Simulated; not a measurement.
# NiF3: exchange against the Hubbard U, a fit and a prediction

One exchange coupling of NiF3 was computed for several values of U. Fit a simple law to all rows but one, and predict the row left out.

Method: LDA with U = 6 eV on Ni d; plane-wave spin-polarised DFT, collinear, default PAW files, exchange couplings from one run's states.

In doubt: couplings from runs with rigid moments are approximate, which bears on exchange couplings and what follows from them.

### 1. Starting point

The cell holds 16 atoms: 4 Ni and 12 F. Cell: a = 6.435 Å, b = 6.174 Å, c = 7.676 Å, α = 110.0°, β = 98.9°, γ = 58.9°.

### 2. The reference run

The input, input.yaml:

```yaml
crystal:
  lattice:
    - [6.4352903428, 0.0, 0.0]
    - [3.1846485978, 5.2895737318, 0.0]
    - [-1.1913428882, -2.3500417053, 7.2093084197]
  atoms:
    - { symbol: Ni, position: [0.0, 0.0, 0.0], spin: 1.7 }
    - { symbol: Ni, position: [0.5, 0.0, 0.0], spin: -1.7 }
    - { symbol: Ni, position: [0.0, 0.5, 0.0], spin: 1.7 }
    - { symbol: Ni, position: [0.5, 0.5, 0.0], spin: -1.7 }
    - { symbol: F, position: [0.8300915, 0.393979, 0.131981] }
    - { symbol: F, position: [0.3300915, 0.393979, 0.131981] }
    - { symbol: F, position: [0.1434405, 0.484962, 0.467063] }
    - { symbol: F, position: [0.6434405, 0.484962, 0.467063] }
    - { symbol: F, position: [0.172864, 0.1046, 0.864563] }
    - { symbol: F, position: [0.672864, 0.1046, 0.864563] }
    - { symbol: F, position: [0.1699085, 0.606021, 0.868019] }
    - { symbol: F, position: [0.6699085, 0.606021, 0.868019] }
    - { symbol: F, position: [0.8565595, 0.515038, 0.532937] }
    - { symbol: F, position: [0.3565595, 0.515038, 0.532937] }
    - { symbol: F, position: [0.827136, 0.8954, 0.135437] }
    - { symbol: F, position: [0.327136, 0.8954, 0.135437] }
magnetization:
  spin_polarized: true
kpoints:
  mp_grid: { grid: [5, 5, 4] }
  band_path:
    path:
      - [0.0, 0.0, 0.0]
      - [0.0, 0.0, -0.5]
      - [-0.5, 0.0, 0.0]
      - [0.0, 0.0, 0.0]
      - [0.5, 0.5, 0.0]
      - [0.0, 0.5, -0.5]
      - [0.0, 0.0, 0.0]
    npoints: 11
hamiltonian:
  xc: lda
  hubbard:
    sites: [{ species: Ni, l: d, u_eff: 6.0, starting_ns: occupation_matrices }]
    projectors: ortho-atomic
scf:
  occupations: { method: fermi_dirac, width: 0.1 }
  lower_state_search: "off"
output:
  write_bands: true
  eigenstates:
    nscf_kmesh: { grid: [5, 5, 4] }
    top_band: c117
    exchange_couplings: { magnetic: [{ species: Ni }], moments: rigid }
checkpoint:
  read: ground.run
```

The run is started by

```bash
dft run input.yaml --threads 4 --pin off --max-ram 8192MiB --backend cpu --events-out ev --progress --plain --runs-dir out
```

Numbers of over 12 decimals in the logs are rounded to 6 here.

Output:

```text
[...]
k-point 1 ↑: bands = [... 74 lower, -0.4830, -0.4403, -0.4017, -0.2641, 1.2746, 3.2732, 4.1565, 4.1855, ... 16 higher]
  k-point 2 ↑: bands = [... 74 lower, -0.4937, -0.4228, -0.4148, -0.2626, 1.2756, 3.2705, 4.1565, 4.1856, ... 16 higher]
  k-point 50 ↓: bands = [... 74 lower, -0.7586, -0.7160, -0.7071, -0.4901, 2.3154, 2.8460, 4.0670, 4.1393, ... 16 higher]
Occupation matrices written to <dir>
[key lines of the parts left out:]
SCF converged after 16 iterations
Magnetization: 0.0000 μB (78.0000 up, 78.0000 down)
Free energy (F): -32597.400695 eV
Fermi energy:    0.539620 eV
```

Wall time 3.2 min (4 threads of Arm Neoverse V2, shared host); peak memory 3.6 GiB; 12 min of CPU time.

The state is antiferromagnetic, the couplings are taken by the formula for rigid moments, and E = −Σ J_ij e_i·e_j over ordered pairs of unit vectors. The series follows the Ni–Ni pairs at 3.22 Å that are the strongest in this run (other pairs at that distance have -0.830 to -0.830 meV and are not followed). The other runs read the same saved state with another U_eff and converge it again.

### 3. The series

| U (eV) | J (meV) | mean-field temperature (K) | largest moment (μB) | cheapest rotation on the mesh | gap |
| --- | --- | --- | --- | --- | --- |
| 0 | -2.226 | 37.5 | 1.61 | negative | open |
| 2.4 | -1.837 | 30.5 | 1.66 | negative | open |
| 4.2 | -1.363 | 23.0 | 1.69 | negative | open |
| 6 | -0.9939 | 16.8 | 1.73 | negative | open |
| 7.8 | ? | ? | ? | ? | ? |
| 9.6 | -0.503 | 8.40 | 1.78 | negative | open |

The cheapest rotation is the lowest energy of a small turn of the moments; a negative one marks a state that is not the lowest by its couplings. Wanted: J at U = 7.8 eV.

### 4. The fit

As a first guess: antiferromagnetic exchange by virtual hops, direct or through an anion, goes as t²/(U + Δ) in its simplest form, with a hopping t and an offset Δ that U does not change. Then 1/|J| is a straight line in U: 1/|J| = a + b U.

| x = U | y = 1/\|J\| | x − x̄ | y − ȳ | fit |
| --- | --- | --- | --- | --- |
| 0 | 0.4492 | -4.44 | -0.495 | 0.2282 |
| 2.4 | 0.5444 | -2.04 | -0.400 | 0.6153 |
| 4.2 | 0.7337 | -0.240 | -0.211 | 0.9056 |
| 6 | 1.006 | 1.56 | 0.0618 | 1.196 |
| 9.6 | 1.988 | 5.16 | 1.04 | 1.777 |

With x̄ = 4.440 and ȳ = 0.9443, least squares gives b = Σ(x − x̄)(y − ȳ)/Σ(x − x̄)² = 0.1613 and a = ȳ − b x̄ = 0.2282. At x = 7.8 the line gives y = 1.486, so J = -0.673 meV.

### 5. What came out

- J predicted by the fit: -0.673 meV
- J of the withheld run: -0.712 meV
- mean-field temperature of the withheld run: 12.0 K
- largest moment of the withheld run: 1.76 μB
- its cheapest rotation and gap: negative, open

The fit predicts -0.673 meV, and the withheld run gave -0.712 meV: a miss of 5.5 %. The line holds the rows used within 97 % of J, so this law does not describe the series. No offset Δ is read from this fit. A straight line in J itself holds these rows as well or better (within 15 %), so the series does not single out the hopping form. In 6 of the 6 runs the program gave no Tyablikov temperature (state not lowest). In every row the state is not the lowest by its own couplings, so another order may lie lower. Where the cheapest rotation is negative the state is not the lowest by its own couplings, or nearly so, and the mean-field temperature can be that of another order; the fit is made on J alone.

**Limits.** Couplings at rigid moments can miss size and sign. Temperatures are mean-field values for classical spins, which lie above the model's own transition. Against total energies, these couplings put the other orders at -0.41 meV («antiferro q=(1/2,0,0) +−+−», self-consistent 0.053), 0.027 meV («antiferro q=(1/2,1/2,0) +−−+», self-consistent 0.061), 5.5 meV («ferro ++», self-consistent 0.15), 3.2 meV («antiferro q=(0,1/2,0) +−+−», self-consistent 0.89) and 1.9 meV («antiferro +−», self-consistent 2.4) a magnetic atom above «antiferro q=(1/2,1/2,0) +−+−» (free energies at a smearing of 0.1 eV; pairs out to 11.1 Å, the last 1 Å of which moves the sums by up to 1.2e-4 meV; q in fractions of the reciprocal vectors of the smallest cell). The cell is a computed entry of a database, at its computed volume; whether it is the phase that this substance takes at low temperature was not checked, so the results belong to this structure alone. Left out of this account: 3 Monte Carlo runs that failed a check (kept pairs that miss the full mean field or do not join the spins in all directions, a cold end out of equilibrium, or a doubtful anisotropy). The program's own search for lower states was off in the run that this rests on.

[Logs and program files are shortened in this print: banners, set-up blocks, solver, clock and traceback lines can be left out without a mark of their own.]

[Logs are printed without paths, hosts, clocks, repeated set-up lines and the standing remarks that a program may print on its own settings, such as how far it seeks lower states.]

[Hosts, paths, dates, database ids (printed as entryN), source tags and the programs' standing remarks are cut or masked in the printed files.]

[Where a cell is said to come from a database of computed structures, the database is the Materials Project.]
